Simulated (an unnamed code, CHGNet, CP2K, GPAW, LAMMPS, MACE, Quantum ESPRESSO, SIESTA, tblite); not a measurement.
## GPAW on glassy 85GeO2-15Li2O (mol %) (78 atoms): settings against a plane-wave reference

Wanted: GPAW inputs and outputs for glassy 85GeO2-15Li2O (mol %) (78 atoms), checked against a plane-wave reference.

Calculated with GPAW 26.7.0; the method is named at each step.

### 1. The starting structure

The cell holds 78 atoms: 22 Ge, 8 Li and 48 O. Cell: a = 10.316 Å, b = 10.316 Å, c = 10.316 Å, α = 90.0°, β = 90.0°, γ = 90.0°. 78 atoms (22 Ge, 8 Li, 48 O) placed at random at 3.6 g/cm³, melted at 4000 K for 10 ps at fixed volume with the Morse and Coulomb pair potential with partial charges (Pedone, Malavasi, Menziani, Cormack and Segre, J. Phys. Chem. B 110, 11780 (2006)). Quenched from 4000 K to 300 K at 10 K/ps and fixed volume, held 10 ps at zero pressure.

The yardstick, on the same geometry:

| Property | Result |
| --- | --- |
| method | Kohn-Sham DFT, PBE, PAW, plane waves (unnamed code); cutoff 420 eV, Γ point, fermi-dirac smearing of 0.05 eV; PAW set soft_2 |
| r.m.s. force component | 1.18 eV/Å |
| longest force | 4.805 eV/Å |
| pressure | 6.972 GPa |
| gap (highest filled to lowest empty level) | 1.041 eV |
| SCF cycles | 9 |
| time | 7 s on 8 threads of Arm Neoverse V2, shared host |
| CPU time | 51 s |

### 2. PBE, LCAO dzp, h 0.18 Å

Method: Kohn-Sham DFT, PBE, PAW, atomic orbitals (dzp).

File run.py:

```python
import numpy as np
from ase.io import read
from gpaw import GPAW, FermiDirac

atoms = read("structure.xyz")
atoms.calc = GPAW(
    mode="lcao",
    basis="dzp",
    h=0.18,
    xc="PBE",
    kpts={"size": (1, 1, 1), "gamma": True},
    occupations=FermiDirac(0.05),
    maxiter=200,
    symmetry={"point_group": False},
    txt="gpaw.txt",
)
energy = atoms.get_potential_energy(force_consistent=True)
forces = atoms.get_forces()
print(f"energy {energy:.6f} eV")
print("forces (eV/A)")
for i, (a, f) in enumerate(zip(atoms, forces)):
    print(f"{i:4d} {a.symbol:2s} {f[0]:10.5f} {f[1]:10.5f} {f[2]:10.5f}")
print(f"Fermi level {atoms.calc.get_fermi_level():.4f} eV")
for k in range(len(atoms.calc.get_ibz_k_points())):
    for s in range(atoms.calc.get_number_of_spins()):
        e = atoms.calc.get_eigenvalues(kpt=k, spin=s)
        n = np.searchsorted(e, atoms.calc.get_fermi_level())
        print(f"k {k} spin {s} levels about the Fermi level:", np.round(e[max(n - 6, 0):n], 4).tolist(), "|", np.round(e[n:n + 6], 4).tolist())
```

File structure.xyz:

```xyz
78
Lattice="10.31597 0.00000 0.00000 0.00000 10.31597 0.00000 0.00000 0.00000 10.31597" Properties=species:S:1:pos:R:3 pbc="T T T"
Ge 6.11985 7.14701 4.75515
Ge 9.15934 5.67275 4.16105
Ge 5.67007 7.94588 8.03067
Ge 2.05473 6.58066 4.61320
Ge 2.02637 1.77517 3.56664
Ge 0.33578 6.32678 9.59674
Ge 5.91611 10.29513 5.08505
Ge 2.46830 5.14808 1.57731
Ge 4.92619 3.07168 4.40347
Ge 2.65719 9.71909 5.82574
Ge 9.10776 0.00279 5.64737
Ge 9.95295 3.14524 6.45708
Ge 5.99337 0.93040 9.21474
Ge 2.45448 9.57962 1.53708
Ge 5.55257 5.28467 2.08290
Ge 9.22433 1.94435 9.37381
Ge 9.39940 2.84009 2.31263
Ge 9.57343 8.73907 2.65079
Ge 7.41615 5.58806 9.59530
Ge 0.94113 9.59251 8.75774
Ge 5.33418 3.81959 7.62649
Ge 2.25383 4.72482 7.16506
Li 3.57386 9.29820 8.91939
Li 8.51274 8.46601 9.85206
Li 3.56190 2.02688 0.97775
Li 6.07394 1.98675 2.12602
Li 3.69745 7.09223 0.19074
Li 9.65472 7.47836 6.11036
Li 5.53049 8.91320 2.14748
Li 7.38170 0.46597 1.19480
O 4.12257 5.48799 1.16962
O 5.47613 6.21279 3.54921
O 9.14614 4.42411 2.91839
O 1.30095 3.45523 6.65019
O 6.01927 8.87122 4.06810
O 5.64500 1.44712 4.26669
O 2.50946 8.15931 4.97106
O 3.83630 8.53028 1.60052
O 2.69783 0.79123 2.29355
O 9.56352 2.80708 0.55170
O 2.16604 9.69185 7.43843
O 1.11928 5.58238 8.20182
O 5.72165 7.54324 6.36660
O 6.57365 4.59453 8.47519
O 6.72220 5.46726 0.84147
O 5.48510 3.72489 2.94026
O 5.46798 2.17007 8.09659
O 2.36917 3.48061 1.45259
O 4.39285 10.11017 5.90094
O 8.51841 9.15429 1.29383
O 5.66285 9.64378 8.56989
O 9.66844 1.59021 5.86143
O 4.26390 7.40357 8.74825
O 2.39496 5.77375 3.19135
O 0.98920 8.94663 2.24506
O 10.21652 0.53674 9.13881
[... 18 atom lines left out ...]
O 3.69662 4.19932 7.90317
O 2.73889 5.74331 5.92044
O 0.24201 8.03284 9.23568
O 7.70737 1.23606 9.47811
```

Launch:

```sh
> OMP_NUM_THREADS=1 python run.py > output.txt
```

Log:

```text
energy -429.788793 eV
forces (eV/A)
   0 Ge    3.51436    3.34378    1.15260
   1 Ge    0.71709   -0.16152    0.30870
   2 Ge    0.41443   -0.06461    0.36746
   3 Ge   -1.23296    0.24732   -0.20262
   4 Ge   -0.03098    0.08059    0.16061
   5 Ge    4.92130   -0.08575   -1.76558
   6 Ge   -1.50589   -1.11953    0.33275
   7 Ge   -0.74516   -2.77434    2.26971
   8 Ge   -0.95992   -2.12053    1.94428
   9 Ge    2.17413   -1.95846   -2.60785
  10 Ge   -0.00489   -0.69351   -0.44167
  11 Ge   -0.85843    0.49237    0.53051
  12 Ge    0.33822    0.93954   -1.26522
  13 Ge   -0.79107   -2.55655    1.32526
  14 Ge    0.05831   -0.81335    1.28907
  15 Ge    2.76189    1.51577    1.57825
  16 Ge    0.41664    1.11112   -1.07648
  17 Ge    0.07822   -1.12400   -2.64462
  18 Ge   -1.54904    2.77204   -1.91148
  19 Ge    0.29864   -1.22907   -1.26005
  20 Ge   -0.75365   -1.28834   -1.88809
  21 Ge   -0.87931    1.81565    1.54185
  22 Li    0.45512   -0.19488   -0.08088
  23 Li    0.11405    0.17606   -0.02836
[...]
70 O    -2.08574    2.47091   -1.26110
  71 O     0.70965    0.40668    2.84015
  72 O    -0.53246   -0.54445   -1.70315
  73 O    -0.92325    1.33207    0.64890
  74 O    -0.06571   -0.17137    2.75632
  75 O     3.57727    0.12208    0.12262
  76 O    -1.53549    0.49276   -0.05268
  77 O    -2.83563   -2.30866    0.92967
Fermi level 3.2134 eV
k 0 spin 0 levels about the Fermi level: [2.1365, 2.258, 2.3995, 2.5429, 2.667, 2.8021] | [3.6212, 5.0935, 5.3891, 5.7826, 5.8988, 6.4022]
```

gpaw.txt:

```text
Input parameters:
  mode=LCAO(),
  basis={'default': 'dzp'},
  h=0.18,
  kpts=MonkhorstPack(size=(1, 1, 1), gamma=True),
  maxiter=200,
  occupations=Occupations(name='fermi-dirac', width=0.05, fixmagmom=False),
  symmetry=Symmetry(point_group=False),
  xc=XC(name='PBE')
Unit cell  # Å
| periodic |         x |         y |         z |   lengths |    angles |
|----------|-----------|-----------|-----------|-----------|-----------|
|      yes | 10.315970 |  0.000000 |  0.000000 | 10.315970 | 90.000000 |
|      yes |  0.000000 | 10.315970 |  0.000000 | 10.315970 | 90.000000 |
|      yes |  0.000000 |  0.000000 | 10.315970 | 10.315970 | 90.000000 |
Number of symmetries: 1
Symmetry operations  # r_c * U_cc + t_c -> r_c
|   | kind |            matrix            |
|---|------|------------------------------|
| 0 |  E   |  1, 0, 0,  0, 1, 0,  0, 0, 1 |
BZ-sampling:
  Number of BZ points: 1
  Number of IBZ points: 1
  Monkhorst-Pack size: [1, 1, 1]
  Monkhorst-Pack shift: [0, 0, 0]
[... lines left out ...]
eigensolver:
density mixing:
  MSR1-Mixer
occupation numbers:
  Fermi-Dirac:
    width: 0.0500  # eV
FastPoissonSolver using
    Stencil: 6*3+1=19 point O(h^6) finite-difference Laplacian
xc functional:
  name: PBE with 2 nearest neighbor stencil
interpolation: tri-quintic # 5. degree polynomial
convergence criteria:
- Maximum [total energy] change in last 3 cyles: 0.0005 eV / valence electron
- Maximum integral of absolute [dens]ity change: 0.0001 electrons / valence electron
- Maximum integral of absolute [eigenst]ate change: 4e-08 eV^2 / valence electron
maximum number of iterations: 200
SCF iterations
|iter     |      energy | eigst |  dens |
|---------|-------------|-------|-------|
|iter:   1| -493.036747 |      c|       |
|iter:   2| -477.749272 |      c| -0.73 |
|iter:   3| -430.612024 |      c| -0.78 |
|iter:   4| -429.957711 |      c| -1.40 |
|iter:   5| -429.880007 |      c| -1.70 |
|iter:   6| -429.790818c|      c| -2.18 |
|iter:   7| -429.789141c|      c| -2.79 |
|iter:   8| -429.788541c|      c| -3.23 |
|iter:   9| -429.788526c|      c| -3.68 |
|iter:  10| -429.788526c|      c| -4.13c|
Converged in 10 steps
Energy contributions relative to reference atoms: (reference = -1355731.245772)
Energy contributions:
  Kinetic:        1431.098918
  Coulomb:       -1258.578970
  Zero:             15.796229
  External:          0.000000
  Xc:             -618.104436
  Entropy:          -0.000534
  Spinorbit:         0.000000
  ----------------------------
  Free energy:    -429.788793
  Extrapolated:   -429.788526
dipole moment: (20.755704, 10.986091, 34.619717)  # |e|*Ang
Fermi level: 3.213
Eigenvalues  # (at kpt = [0.000, 0.000, 0.000])
| band index |      eig [eV] | occ [0-2] |
|------------|---------------|-----------|
|          0 |       -18.688 |     2.000 |
|        ... |               |           |
|        184 |         2.068 |     2.000 |
|        185 |         2.100 |     2.000 |
[...]
|        199 |         6.721 |     0.000 |
|        ... |               |           |
|        234 |        10.530 |     0.000 |
Gap: 0.819 eV
Transition (v -> c):
  (s=0, k=0, n=191, [0.00, 0.00, 0.00]) -> (s=0, k=0, n=192, [0.00, 0.00, 0.00])
No difference between direct/indirect transitions
```

Banners, paths, timers and routine set-up lines are dropped from the logs unmarked, and long logs keep their key lines alone; longer cuts are marked.

Numbers from this run, and their distance from the reference:

* r.m.s. force component: 1.575 eV/Å
* r.m.s. difference of force components: 460.7 meV/Å
* longest difference of force vectors: 2005 meV/Å
* force difference over r.m.s. force: 39.04 %
* slope of forces against the reference's: 1.314
* correlation of force components: 0.9848
* gap (highest filled to lowest empty level): 0.8191 eV
* gap difference: -0.2221 eV

This run lies far from the reference in forces at the same functional. Basis and potentials both differ; the latter hold 384 valence electrons against the reference's 620.

Length of the force difference by element (eV/Å):

| element | atoms | mean | most |
| --- | --- | --- | --- |
| Ge | 22 | 0.52 | 1.0 |
| Li | 8 | 0.14 | 0.27 |
| O | 48 | 0.87 | 2.0 |

Levels nearest the highest filled one (eV from it): -0.67, -0.54, -0.40, -0.26, -0.14, 0.00, 0.82, 2.29, 2.59, 2.98, 3.10, 3.60.

A closer look about O63, which has 4 bonded neighbours where the commonest count for O is 2: 9 atoms, nearest first, numbered in the order of the input, with positions taken from that point.

| atom | x | y | z | distance (Å) | bonds | Fx | Fy | Fz (eV/Å) |
| --- | --- | --- | --- | --- | --- | --- | --- | --- |
| O63 | 0.00 | 0.00 | 0.00 | 0.00 | 4 | -0.62 | -0.20 | 2.70 |
| Ge13 | 0.67 | -0.26 | -1.56 | 1.72 | 4 | 0.34 | 0.94 | -1.27 |
| Li26 | 0.75 | 0.80 | 1.67 | 2.00 | 4 | 0.78 | 0.46 | 0.42 |
| Li25 | -1.76 | 0.84 | 0.52 | 2.02 | 3 | -0.42 | 0.35 | -0.23 |
| Li30 | 2.06 | -0.73 | 0.74 | 2.31 | 4 | 1.80 | -0.04 | 0.09 |
| O78 | 2.39 | 0.04 | -1.29 | 2.71 | 3 | -2.84 | -2.31 | 0.93 |
| O47 | 0.15 | 0.98 | -2.68 | 2.85 | 2 | -0.54 | -1.69 | -0.60 |
| O51 | 0.34 | -1.86 | -2.20 | 2.90 | 3 | -0.30 | 0.91 | 0.08 |
| Li29 | 0.21 | -2.59 | 1.69 | 3.10 | 2 | -0.05 | -0.15 | 0.32 |

Atoms are counted from 1 here, from 0 in the log.

Forces lie 39 % from the reference's.

### 3. PBE, LCAO sz(dzp), h 0.18 Å

Method: Kohn-Sham DFT, PBE, PAW, atomic orbitals (sz(dzp)).

Edit run.py of step 2 so:

```diff
@@ -7,3 +7,3 @@
     mode="lcao",
-    basis="dzp",
+    basis="sz(dzp)",
     h=0.18,
```

structure.xyz is that of step 2.

Log:

```text
energy -356.757301 eV
forces (eV/A)
   0 Ge    2.95978    2.94063    1.53640
   1 Ge    0.51930   -0.84001    0.26703
   2 Ge    0.37219   -0.09601   -0.46488
   3 Ge   -0.64350    0.23968   -0.58432
   4 Ge   -0.69105    0.13998    0.20403
   5 Ge    4.53854   -0.43745   -1.38498
   6 Ge   -1.68279   -0.68697    0.94035
   7 Ge   -1.40758   -2.29080    2.58374
   8 Ge   -0.65367   -1.59379    2.29042
   9 Ge    1.96329   -2.06214   -2.46468
  10 Ge    0.19618    0.21372   -0.68910
  11 Ge   -1.05291    0.17507    0.06191
[...]
73 O    -0.69257    1.18090    0.52605
  74 O    -0.08516   -0.07855    2.45714
  75 O     2.99021    0.02185    0.10146
  76 O    -1.70475    0.43197    0.05432
  77 O    -2.49278   -2.14772    1.17686
Fermi level 4.1542 eV
k 0 spin 0 levels about the Fermi level: [3.5124, 3.6103, 3.6283, 3.8235, 3.9637, 4.0203] | [4.2715, 5.8617, 6.2437, 6.6592, 6.7139, 7.2601]
```

gpaw.txt:

```text
Input parameters:
  mode=LCAO(),
  basis={'default': 'sz(dzp)'},
  h=0.18,
  kpts=MonkhorstPack(size=(1, 1, 1), gamma=True),
  maxiter=200,
  occupations=Occupations(name='fermi-dirac', width=0.05, fixmagmom=False),
  symmetry=Symmetry(point_group=False),
  xc=XC(name='PBE')
[... lines left out ...]
  Fermi-Dirac:
[... lines left out ...]
convergence criteria:
- Maximum [total energy] change in last 3 cyles: 0.0005 eV / valence electron
[... lines left out ...]
Converged in 26 steps
[... lines left out ...]
  Free energy:    -356.757301
[... lines left out ...]
Fermi level: 4.154
[... lines left out ...]
|          0 |       -17.992 |     2.000 |
|        ... |               |           |
|        184 |         3.357 |     2.000 |
|        185 |         3.434 |     2.000 |
[...]
|        199 |         7.524 |     0.000 |
|        ... |               |           |
|        234 |        12.230 |     0.000 |
Gap: 0.251 eV
Transition (v -> c):
  (s=0, k=0, n=191, [0.00, 0.00, 0.00]) -> (s=0, k=0, n=192, [0.00, 0.00, 0.00])
No difference between direct/indirect transitions
```

Numbers from this run, and their distance from the reference:

```
r.m.s. force component                           : 1.585 eV/Å
r.m.s. difference of force components            : 564.7 meV/Å
longest difference of force vectors              : 2527 meV/Å
force difference over r.m.s. force               : 47.85 %
slope of forces against the reference's          : 1.287
correlation of force components                  : 0.9585
gap (highest filled to lowest empty level) : 0.2512 eV
gap difference                                   : -0.79 eV
```

This is a coarse setting, run to see what it loses.

Against the first run (39 %), the force difference from the reference is 48 % (26 SCF steps against 10), with 288 basis functions against 950: the smaller basis costs accuracy.

### 4. PBE, LCAO dzp, h 0.22 Å

Method: Kohn-Sham DFT, PBE, PAW, atomic orbitals (dzp).

Edit run.py of step 3 so:

```diff
@@ -7,4 +7,4 @@
     mode="lcao",
-    basis="sz(dzp)",
-    h=0.18,
+    basis="dzp",
+    h=0.22,
     xc="PBE",
```

structure.xyz is that of step 3.

Log:

```text
energy -420.912148 eV
forces (eV/A)
   0 Ge    3.51926    3.34874    1.14936
   1 Ge    0.70710   -0.16132    0.32659
   2 Ge    0.41367   -0.05302    0.38225
   3 Ge   -1.21647    0.23865   -0.19429
   4 Ge   -0.01947    0.08887    0.16317
   5 Ge    4.92260   -0.08530   -1.75334
[...]
75 O     3.30760   -0.06763    0.08869
  76 O    -1.37264    0.59288   -0.01784
  77 O    -2.93018   -2.52785    1.04883
Fermi level 3.2155 eV
k 0 spin 0 levels about the Fermi level: [2.1392, 2.2622, 2.4014, 2.5465, 2.6689, 2.8052] | [3.6224, 5.0966, 5.3922, 5.7869, 5.9028, 6.405]
```

gpaw.txt:

```text
Input parameters:
  mode=LCAO(),
  basis={'default': 'dzp'},
  h=0.22,
  kpts=MonkhorstPack(size=(1, 1, 1), gamma=True),
  maxiter=200,
  occupations=Occupations(name='fermi-dirac', width=0.05, fixmagmom=False),
[... lines left out ...]
  Fermi-Dirac:
[... lines left out ...]
convergence criteria:
- Maximum [total energy] change in last 3 cyles: 0.0005 eV / valence electron
[... lines left out ...]
Converged in 10 steps
[... lines left out ...]
  Free energy:    -420.912148
[... lines left out ...]
Fermi level: 3.216
[... lines left out ...]
|        ... |               |           |
|        234 |        10.534 |     0.000 |
Gap: 0.817 eV
Transition (v -> c):
  (s=0, k=0, n=191, [0.00, 0.00, 0.00]) -> (s=0, k=0, n=192, [0.00, 0.00, 0.00])
No difference between direct/indirect transitions
```

Against the reference:

```yaml
r_m_s_force_component: 1.581 eV/Å
r_m_s_difference_of_force_components: 475.6 meV/Å
longest_difference_of_force_vectors: 2316 meV/Å
force_difference_over_r_m_s_force: 40.3 %
slope_of_forces_against_the_reference_s: 1.317
correlation_of_force_components: 0.9825
spacing_of_highest_filled_and_lowest_empty_level: 0.8172 eV
gap_difference: -0.224 eV
energy_less_the_same_level_run_s: 113.8 meV/atom
r_m_s_force_difference_from_the_same_level_run: 105.2 meV/Å
```

This is a coarse setting, run to see what it loses.

Against the first run (39 %), the force difference from the reference is 40 %: the change moves forces by 105 meV/Å r.m.s., so most of the difference comes from elsewhere.

The forces add up to 0.73 eV/Å instead of zero, usually a sign of too coarse a grid.

(Part 1 of 2 ends here.)

[Also dropped from logs without a mark: logging warnings of Python, and SIESTA's first energy breakdown and zero terms.]

[Logs are printed without paths, hosts, clocks, repeated set-up lines and the standing remarks that a program may print on its own settings, such as how far it seeks lower states.]

[Hosts, paths, dates, database ids (printed as entryN), source tags and the programs' standing remarks are cut or masked in the printed files.]

[This study's Quantum ESPRESSO runs used version 7.5.]
